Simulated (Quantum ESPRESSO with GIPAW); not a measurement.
# NH4H2PO4: reducing one 1H shielding tensor by hand

A GIPAW calculation (PBEsol, plane-wave PAW, Quantum ESPRESSO with GIPAW in a patched development version; no macroscopic shape term) gives this shielding tensor, in ppm and Cartesian axes, for one H site of NH4H2PO4 (atom 13; bound to N, H bond to O at 1.87 Å; site symmetry 1):

```
     25.031        3.876        9.515
      3.496        7.746        1.664
      9.716        1.814       14.691
```

The cell is the I-42d form of a database entry, atoms relaxed, static and at 0 K.

To turn shieldings into shifts, lines fitted to measured solids are used. 1H: δ = (29.61 − σ) / 1.207, zero at TMS, fitted to 9 measured values, from Ca(BH4)2, Ca(OH)2, CsH2PO4, LiBH4, LiH, MgH2, NaH and NaOH, with a scatter of 0.55 ppm r.m.s. (this compound left out), with σ taken with the shape term of a sphere (7.1 ppm here). Kinds of site that fitted badly were split off after the misses were seen, so the scatter is that of the points kept.

**Task.** Find the isotropic shielding, the principal values, span and skew, and the reduced anisotropy and asymmetry, and turn them into shifts.

1. The isotropic value is a third of the trace: (25.031 + 7.746 + 14.691) / 3 = 15.82 ppm.

2. Line positions depend to first order on the symmetric part alone, (σ + σᵀ)/2. The antisymmetric part, at most 0.19 ppm here, drops out. Less the isotropic value, the symmetric part is

```
      9.208        3.686        9.616
      3.686       -8.077        1.739
      9.616        1.739       -1.132
```

3. For this traceless matrix D, let p = tr(D²)/6 = 61.57 and q = det(D)/2 = 470.9. With φ = arccos(q / p^(3/2)) / 3 = 4.32°, the eigenvalues are 2√p cos(φ + 120°·m): 15.65, -6.80 and -8.85. So σ11 = 6.97, σ22 = 9.02 and σ33 = 31.47 ppm.

4. Span Ω = σ33 − σ11 = 24.50 ppm. Skew κ = 3(σ_iso − σ22)/Ω = 0.83.

5. In the Haeberlen order, zz is the value farthest from σ_iso (31.47), yy the nearest (9.02). The reduced anisotropy is σ_zz − σ_iso = 15.65 ppm and η = (σ_yy − σ_xx)/(σ_zz − σ_iso) = 0.13.

6. On the shift scale δ = (29.61 − σ − 7.06) / 1.207: δ_iso = 5.57 ppm, δ11 = 12.90, δ22 = 11.21, δ33 = -7.40 ppm. From the shielding alone, a static powder pattern of a rigid site has its edges at δ11 and δ33 and its peak at δ22; dipolar couplings among these abundant spins would blur it. The line's scatter, 0.55 ppm, is the least error to expect on δ_iso. The slope was fitted to isotropic values, so its use on principal values is an assumption. The sphere's term is a rough estimate taken as isotropic; its anisotropy can move the principal values by a few ppm, most in hexagonal and trigonal cells, where this build's susceptibility is unreliable.

Measured cost of this study's runs, whether or not they are used above (PBEsol, PH6NO4, 24 atoms, k-mesh 3×3×3, cutoff 55 Ry), all on 4 MPI ranks of Arm Neoverse V2, shared host:

| program | run | wall time |
| --- | --- | --- |
| Quantum ESPRESSO's pw.x | SCF | 1.7 min |
| Quantum ESPRESSO's gipaw.x | NMR shieldings | 7.1 min |

Each time is that of one step. Some steps read the files of earlier runs, which need not all be listed here.

[Banner, clock, file and message-heading lines were taken out of the pw.x and gipaw.x logs.]

[Logs are printed without paths, hosts, clocks, repeated set-up lines and the standing remarks that a program may print on its own settings, such as how far it seeks lower states.]

[Hosts, paths, dates, database ids (printed as entryN), source tags and the programs' standing remarks are cut or masked in the printed files.]

[This study's Quantum ESPRESSO runs used a patched development version (8.0dev).]
